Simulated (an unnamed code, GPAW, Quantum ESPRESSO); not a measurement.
# Simulated XPS, UPS and emission spectra of Li2O, part 6 of 9

Wanted: projected DOS of Li2O, weighted into photoemission and X-ray emission spectra, at several levels of theory.

unnamed code, Quantum ESPRESSO 7.5 and GPAW 26.7.0; DFT, PBE, plane-wave PAW, default files, scalar-relativistic (the session's first sound run).

So far. Step 3 (With PBEsol): At this level the gap is 4.84 eV on the path. Step 6 (The same cell in Quantum ESPRESSO): At this level the gap is 5.01 eV on the k-mesh of the self-consistent run, which can miss the band edges.

### Step 9. Quantum ESPRESSO: bands

Level of this step: DFT, PBE, plane waves, ultrasoft GBRV pseudopotentials, scalar-relativistic (Quantum ESPRESSO).

The bands are solved at chosen points on the fixed potential.

bands.in

```
&control
  calculation = 'bands'
  prefix = 'pes'
  outdir = './tmp'
  pseudo_dir = './pp'
  verbosity = 'high'
/
&system
  ibrav = 0
  nat = 3
  ntyp = 2
  ecutwfc = 40.0
  ecutrho = 200.0
  occupations = 'smearing'
  nbnd = 16
  smearing = 'fd'
  degauss = 0.00147
/
&electrons
  conv_thr = 3e-09
  mixing_beta = 0.5
  electron_maxstep = 120
  diago_full_acc = .true.
/
ATOMIC_SPECIES
O 15.9990 o_pbe_v1.2.uspp.F.UPF
Li 6.9400 li_pbe_v1.4.uspp.F.UPF
CELL_PARAMETERS angstrom
 0.000000000 2.305000000 2.305000000
 2.305000000 0.000000000 2.305000000
 2.305000000 2.305000000 0.000000000
ATOMIC_POSITIONS crystal
O 0.000000000 0.000000000 0.000000000
Li 0.750000000 0.750000000 0.750000000
Li 0.250000000 0.250000000 0.250000000
K_POINTS crystal
92
 0.00000000 0.00000000 0.00000000 1
 0.03333333 0.00000000 0.03333333 1
 0.06666667 0.00000000 0.06666667 1
 0.10000000 0.00000000 0.10000000 1
 0.13333333 0.00000000 0.13333333 1
 0.16666667 0.00000000 0.16666667 1
 ! [... 84 more points ...]
 0.50000000 0.01666667 0.51666667 1
 0.50000000 0.00000000 0.50000000 1
```

The run is started by

```bash
$ OMP_NUM_THREADS=1 mpirun -n 4 pw.x -nk 4 -in bands.in > bands.out
```

What it wrote:

```text
[banner, memory and clock lines left out]
Program PWSCF v.7.5 starts

          URL

     Atomic positions and unit cell read from directory:
     ./tmp/pes.save/

     Message from routine setup:
     using ibrav=0 with symmetry is DISCOURAGED, use correct ibrav instead

     G-vector sticks info

     bravais-lattice index     =            0
     lattice parameter (alat)  =       6.1601  a.u.
     unit-cell volume          =     165.2873 (a.u.)^3
     number of atoms/cell      =            3
     number of atomic types    =            2
     number of electrons       =        12.00
     number of Kohn-Sham states=           16
     kinetic-energy cutoff     =      40.0000  Ry
     charge density cutoff     =     200.0000  Ry
     Exchange-correlation=  SLA  PW   PBX  PBC
                           (   1   4   3   4   0   0   0)

     celldm(1)=   6.160058  celldm(2)=   0.000000  celldm(3)=   0.000000
     celldm(4)=   0.000000  celldm(5)=   0.000000  celldm(6)=   0.000000

     crystal axes: (cart. coord. in units of alat)
               a(1) = (   0.000000   0.707107   0.707107 )
               a(2) = (   0.707107   0.000000   0.707107 )
               a(3) = (   0.707107   0.707107   0.000000 )

     reciprocal axes: (cart. coord. in units 2 pi/alat)
               b(1) = ( -0.707107  0.707107  0.707107 )
               b(2) = (  0.707107 -0.707107  0.707107 )
               b(3) = (  0.707107  0.707107 -0.707107 )

     PseudoPot. # 1 for O  read from file:
     ./pp/o_pbe_v1.2.uspp.F.UPF
     Pseudo is Ultrasoft + core correction, Zval =  6.0
     Generated by new atomic code, or converted to UPF format
     Using radial grid of  737 points,  5 beta functions with:
                l(1) =   0
                l(2) =   0
                l(3) =   1
                l(4) =   1
                l(5) =   2
     Q(r) pseudized with  8 coefficients,  rinner =    0.900   0.900   0.900
                                                       0.900   0.900

     PseudoPot. # 2 for Li read from file:
     ./pp/li_pbe_v1.4.uspp.F.UPF
     Pseudo is Ultrasoft, Zval =  3.0
     Generated by new atomic code, or converted to UPF format
     Using radial grid of  751 points,  5 beta functions with:
                l(1) =   0
                l(2) =   0
                l(3) =   0
                l(4) =   1
                l(5) =   1
     Q(r) pseudized with 10 coefficients,  rinner =    1.150   1.150   1.150

     atomic species   valence    mass     pseudopotential
     O                 6.00    15.99900     O ( 1.00)
     Li                3.00     6.94000     Li( 1.00)

     48 Sym. Ops., with inversion, found

                                    s                        frac. trans.

      isym =  1     identity

 cryst.   s( 1) = (     1          0          0      )
                  (     0          1          0      )
                  (     0          0          1      )

 cart.    s( 1) = (  1.0000000 -0.0000000  0.0000000 )
                  ( -0.0000000  1.0000000  0.0000000 )
                  ( -0.0000000  0.0000000  1.0000000 )

      isym =  2     180 deg rotation - cart. axis [0,0,1]

 cryst.   s( 2) = (     0          1         -1      )
                  (     1          0         -1      )
                  (     0          0         -1      )

 cart.    s( 2) = ( -1.0000000  0.0000000  0.0000000 )
                  (  0.0000000 -1.0000000  0.0000000 )
                  (  0.0000000 -0.0000000  1.0000000 )

      isym =  3     180 deg rotation - cart. axis [0,1,0]

 cryst.   s( 3) = (     0         -1          1      )
                  (     0         -1          0      )
                  (     1         -1          0      )

 cart.    s( 3) = ( -1.0000000 -0.0000000 -0.0000000 )
                  (  0.0000000  1.0000000 -0.0000000 )
                  (  0.0000000  0.0000000 -1.0000000 )

      isym =  4     180 deg rotation - cart. axis [1,0,0]

 cryst.   s( 4) = (    -1          0          0      )
                  (    -1          0          1      )
                  (    -1          1          0      )

 cart.    s( 4) = (  1.0000000  0.0000000 -0.0000000 )
                  ( -0.0000000 -1.0000000 -0.0000000 )
                  ( -0.0000000 -0.0000000 -1.0000000 )

      isym =  5     180 deg rotation - cart. axis [1,1,0]

 cryst.   s( 5) = (    -1          0          1      )
[...]
cart.    s( 5) = ( -0.0000000  1.0000000 -0.0000000 )
[...]
isym =  6     180 deg rotation - cart. axis [1,-1,0]

 cryst.   s( 6) = (     0         -1          0      )
[...]
cart.    s( 6) = (  0.0000000 -1.0000000 -0.0000000 )
[...]
isym =  7      90 deg rotation - cart. axis [0,0,-1]

 cryst.   s( 7) = (     0          1          0      )
[...]
cart.    s( 7) = (  0.0000000  1.0000000  0.0000000 )
[...]
isym =  8      90 deg rotation - cart. axis [0,0,1]

 cryst.   s( 8) = (     1          0         -1      )
[...]
cart.    s( 8) = ( -0.0000000 -1.0000000  0.0000000 )
[...]
isym =  9     180 deg rotation - cart. axis [1,0,1]

 cryst.   s( 9) = (    -1          1          0      )
[...]
cart.    s( 9) = (  0.0000000  0.0000000  1.0000000 )
[...]
isym = 10     180 deg rotation - cart. axis [-1,0,1]

 cryst.   s(10) = (     0          0         -1      )
[...]
cart.    s(10) = ( -0.0000000  0.0000000 -1.0000000 )
[...]
isym = 11      90 deg rotation - cart. axis [0,1,0]

 cryst.   s(11) = (     0          0          1      )
[...]
cart.    s(11) = ( -0.0000000 -0.0000000  1.0000000 )
[...]
isym = 12      90 deg rotation - cart. axis [0,-1,0]

 cryst.   s(12) = (     1         -1          0      )
[...]
cart.    s(12) = (  0.0000000 -0.0000000 -1.0000000 )
[...]
isym = 13     180 deg rotation - cart. axis [0,1,1]

 cryst.   s(13) = (     1          0          0      )
[...]
cart.    s(13) = ( -1.0000000  0.0000000 -0.0000000 )
[...]
isym = 14     180 deg rotation - cart. axis [0,1,-1]

 cryst.   s(14) = (    -1          0          0      )
[...]
cart.    s(14) = ( -1.0000000 -0.0000000  0.0000000 )
[...]
isym = 15      90 deg rotation - cart. axis [-1,0,0]

 cryst.   s(15) = (     0         -1          1      )
[...]
cart.    s(15) = (  1.0000000 -0.0000000 -0.0000000 )
[...]
k(   92) = (   0.5000000   0.0000000   0.5000000), wk =   0.0217391

     Dense  grid:     7823 G-vectors     FFT dimensions: (  27,  27,  27)

     Smooth grid:     5673 G-vectors     FFT dimensions: (  25,  25,  25)

     Check: negative core charge=   -0.000003

     The potential is recalculated from file :
     ./tmp/pes.save/charge-density

     Starting wfcs are   14 randomized atomic wfcs +    2 random wfcs

     Band Structure Calculation
     Davidson diagonalization with overlap

     Computing kpt #:     1  of    23 on this pool

     Computing kpt #:     2  of    23 on this pool

     Computing kpt #:     3  of    23 on this pool

     Computing kpt #:     4  of    23 on this pool

     Computing kpt #:     5  of    23 on this pool

     Computing kpt #:     6  of    23 on this pool

     Computing kpt #:     7  of    23 on this pool

     Computing kpt #:     8  of    23 on this pool

     Computing kpt #:     9  of    23 on this pool

     Computing kpt #:    10  of    23 on this pool

     Computing kpt #:    11  of    23 on this pool

     Computing kpt #:    12  of    23 on this pool

     Computing kpt #:    13  of    23 on this pool

     Computing kpt #:    14  of    23 on this pool

     Computing kpt #:    15  of    23 on this pool

     Computing kpt #:    16  of    23 on this pool

     Computing kpt #:    17  of    23 on this pool

     Computing kpt #:    18  of    23 on this pool

     Computing kpt #:    19  of    23 on this pool

     Computing kpt #:    20  of    23 on this pool

     Computing kpt #:    21  of    23 on this pool

     Computing kpt #:    22  of    23 on this pool

     Computing kpt #:    23  of    23 on this pool

     ethr =  2.50E-11,  avg # of iterations = 31.2

     End of band structure calculation

          k = 0.0000 0.0000 0.0000 (   725 PWs)   bands (ev):

   -40.1071 -39.7707 -12.5831   2.8269   2.8269   2.8269   8.1527  14.8151
    14.8151  14.8151  21.9123  21.9123  21.9123  24.2699  24.2699  30.6812

          k = 0.0000 0.0471-0.0000 (   725 PWs)   bands (ev):

   -40.1057 -39.7718 -12.5802   2.7934   2.8094   2.8094   8.1951  14.8253
    14.8253  14.8471  21.4011  21.9882  21.9882  24.3012  24.7916  30.2996

          k = 0.0000 0.0943-0.0000 (   717 PWs)   bands (ev):

   -40.1014 -39.7749 -12.5716   2.6981   2.7579   2.7579   8.3139  14.8567
    14.8567  14.9427  20.4544  22.2131  22.2131  24.3949  25.7052  30.0656

          k =-0.0000 0.1414 0.0000 (   701 PWs)   bands (ev):

   -40.0946 -39.7798 -12.5577   2.5554   2.6757   2.6757   8.4856  14.9108
    14.9108  15.1001  19.4873  22.5782  22.5782  24.5512  26.3814  30.2632

          k =-0.0000 0.1886 0.0000 (   697 PWs)   bands (ev):

   -40.0854 -39.7865 -12.5391   2.3830   2.5679   2.5679   8.6768  14.9890
    14.9890  15.3161  18.6098  23.0698  23.0698  24.7698  26.5341  30.4375

          k = 0.0000 0.2357-0.0000 (   693 PWs)   bands (ev):

   -40.0743 -39.7945 -12.5166   2.1977   2.4406   2.4406   8.8495  15.0924
    15.0924  15.5861  17.8709  23.6683  23.6683  25.0510  26.2976  30.2734

          k =-0.0000 0.2828 0.0000 (   693 PWs)   bands (ev):

   -40.0618 -39.8036 -12.4912   2.0133   2.3008   2.3008   8.9661  15.2202
    15.2202  15.9041  17.3035  24.3457  24.3457  25.3946  25.8919  30.1075

          k =-0.0000 0.3300 0.0000 (   713 PWs)   bands (ev):

   -40.0483 -39.8133 -12.4640   1.8402   2.1553   2.1553   8.9978  15.3699
    15.3699  16.2617  16.9279  25.0585  25.0585  25.4272  25.8006  29.9804

          k = 0.0000 0.3771-0.0000 (   713 PWs)   bands (ev):

[...]
k = 0.0000 0.4243-0.0000 (   709 PWs)   bands (ev):

[...]
k = 0.0000 0.4714-0.0000 (   717 PWs)   bands (ev):

[...]
k =-0.0000 0.5185 0.0000 (   701 PWs)   bands (ev):

[...]
k =-0.0000 0.5657 0.0000 (   700 PWs)   bands (ev):

[...]
k =-0.0000 0.6128 0.0000 (   708 PWs)   bands (ev):

[...]
k = 0.0000 0.6600-0.0000 (   708 PWs)   bands (ev):

[...]
k = 0.0000 0.7071 0.0000 (   692 PWs)   bands (ev):

[...]
k = 0.0118 0.7071 0.0118 (   704 PWs)   bands (ev):

[...]
k = 0.0236 0.7071 0.0236 (   708 PWs)   bands (ev):

[...]
k = 0.0354 0.7071 0.0354 (   712 PWs)   bands (ev):

[...]
k = 0.0471 0.7071 0.0471 (   712 PWs)   bands (ev):

[...]
k = 0.0589 0.7071 0.0589 (   712 PWs)   bands (ev):

[...]
k = 0.0707 0.7071 0.0707 (   712 PWs)   bands (ev):

[...]
k = 0.0825 0.7071 0.0825 (   712 PWs)   bands (ev):

[...]
k = 0.0943 0.7071 0.0943 (   710 PWs)   bands (ev):

[...]
k = 0.1061 0.7071 0.1061 (   706 PWs)   bands (ev):

[...]
k = 0.1179 0.7071 0.1179 (   704 PWs)   bands (ev):

[...]
k = 0.1296 0.7071 0.1296 (   710 PWs)   bands (ev):

[...]
k = 0.1414 0.7071 0.1414 (   710 PWs)   bands (ev):

[...]
k = 0.1532 0.7071 0.1532 (   710 PWs)   bands (ev):

[...]
k = 0.1650 0.7071 0.1650 (   710 PWs)   bands (ev):

[...]
k = 0.4596 0.4596-0.0000 (   708 PWs)   bands (ev):

[...]
k = 0.4243 0.4243-0.0000 (   704 PWs)   bands (ev):

[...]
k = 0.2121 0.2121-0.0000 (   698 PWs)   bands (ev):

[...]
k = 0.1061 0.1061-0.0000 (   707 PWs)   bands (ev):

[...]
k = 0.3536 0.6835 0.0236 (   706 PWs)   bands (ev):

[...]
k = 0.3536 0.7071 0.0000 (   700 PWs)   bands (ev):

[...]
k = 0.3300 0.7071 0.0000 (   704 PWs)   bands (ev):

[...]
k = 0.3064 0.7071 0.0000 (   712 PWs)   bands (ev):

[...]
k = 0.2828 0.7071 0.0000 (   712 PWs)   bands (ev):

[...]
k = 0.2593 0.7071 0.0000 (   712 PWs)   bands (ev):

[...]
k = 0.2357 0.7071-0.0000 (   708 PWs)   bands (ev):

   -39.9479 -39.8930 -12.3073   1.0951   1.2778   1.3843   9.3022  14.2348
    16.7195  17.3155  19.7409  22.9037  24.9321  26.9304  28.9597  29.3224

          k = 0.2121 0.7071-0.0000 (   712 PWs)   bands (ev):

   -39.9527 -39.8882 -12.3085   1.1349   1.2681   1.3933   9.0758  14.5353
    16.6693  17.3704  19.5363  23.3153  24.6326  26.8321  29.3032  29.5205

          k = 0.1886 0.7071-0.0000 (   712 PWs)   bands (ev):

   -39.9571 -39.8837 -12.3099   1.1785   1.2592   1.4015   8.8525  14.8425
    16.6229  17.4217  19.3532  23.7375  24.3377  26.7388  29.6428  29.7259

          k = 0.1650 0.7071 0.0000 (   710 PWs)   bands (ev):

   -39.9611 -39.8796 -12.3112   1.2243   1.2510   1.4090   8.6399  15.1468
    16.5809  17.4688  19.1918  24.0529  24.1663  26.6532  29.9329  29.9683

          k = 0.1414 0.7071 0.0000 (   716 PWs)   bands (ev):

[... further rows ...]
```

Numbers from this step:

```
gap on the path              : 5.014 eV
least direct gap on the path : 5.326 eV
```

The electronic bands at the labelled points (eV, zero at the valence-band maximum; v1 is the highest filled band, c1 the lowest empty one):

| point | v3 | v2 | v1 | c1 |
| --- | --- | --- | --- | --- |
| Γ | 0.00 | 0.00 | 0.00 | 5.33 |
| 0.53 of the way | -1.14 | -0.82 | -0.82 | 6.11 |
| X | -1.60 | -1.39 | -1.39 | 5.01 |
| 0.47 of the way | -1.59 | -1.59 | -1.32 | 5.43 |
| U | -2.03 | -1.52 | -1.09 | 6.59 |
| jump to K | -2.03 | -1.52 | -1.09 | 6.59 |
| 0.47 of the way | -1.84 | -0.87 | -0.27 | 7.31 |
| Γ | 0.00 | 0.00 | 0.00 | 5.33 |
| 0.47 of the way | -1.42 | -0.21 | -0.21 | 6.59 |
| L | -2.78 | -0.45 | -0.45 | 9.26 |
| 0.53 of the way | -2.43 | -1.06 | -0.86 | 7.90 |
| W | -1.83 | -1.50 | -1.50 | 7.21 |
| 0.47 of the way | -1.65 | -1.57 | -1.43 | 6.03 |
| X | -1.60 | -1.39 | -1.39 | 5.01 |

The electronic bands as a text plot (rows in eV):

```
    9.0 |                                        +++
    8.5 |                                      ++   ++
    8.0 |                   +++                       +
    7.5 |                  +   ++             +        +++
    7.0 |                 +                  +            ++
    6.5 |                +       ++        ++               +
    6.0 |   ++++++      +          +      +                  +
    5.5 |+++      +    +            ++++++                    ++
    5.0 |          ++++                                         +
    4.5 |
    4.0 |
    3.5 |
    3.0 |
    2.5 |
    2.0 |
    1.5 |
    1.0 |
    0.5 |
    0.0 |****                    ************
   -0.5 |   ***             *********    *   *********
   -1.0 |     *****     **** **** *       **         ****
   -1.5 |        ************    *          *           *********
   -2.0 |                *** ****            **         ****
   -2.5 |                   *                  *********
         Γ           X  U|K            Γ         L        W     X
```

The path shows an indirect gap of 5.01 eV (valence top at Γ, conduction bottom at X). The least direct gap is 5.33 eV.

(Continued in part 7 of 9.)

[Logs are printed without paths, hosts, clocks, repeated set-up lines and the standing remarks that a program may print on its own settings, such as how far it seeks lower states.]

[Hosts, paths, dates, database ids (printed as entryN), source tags and the programs' standing remarks are cut or masked in the printed files.]

[Maps of the electrostatic potential energy from the unnamed code leave out the sawtooth potential of an applied field or a dipole correction, so their vacuum need not be flat; work functions include it.]

[Peak lists hold at most the 14 tallest peaks of each spectrum; further lines can be left out.]
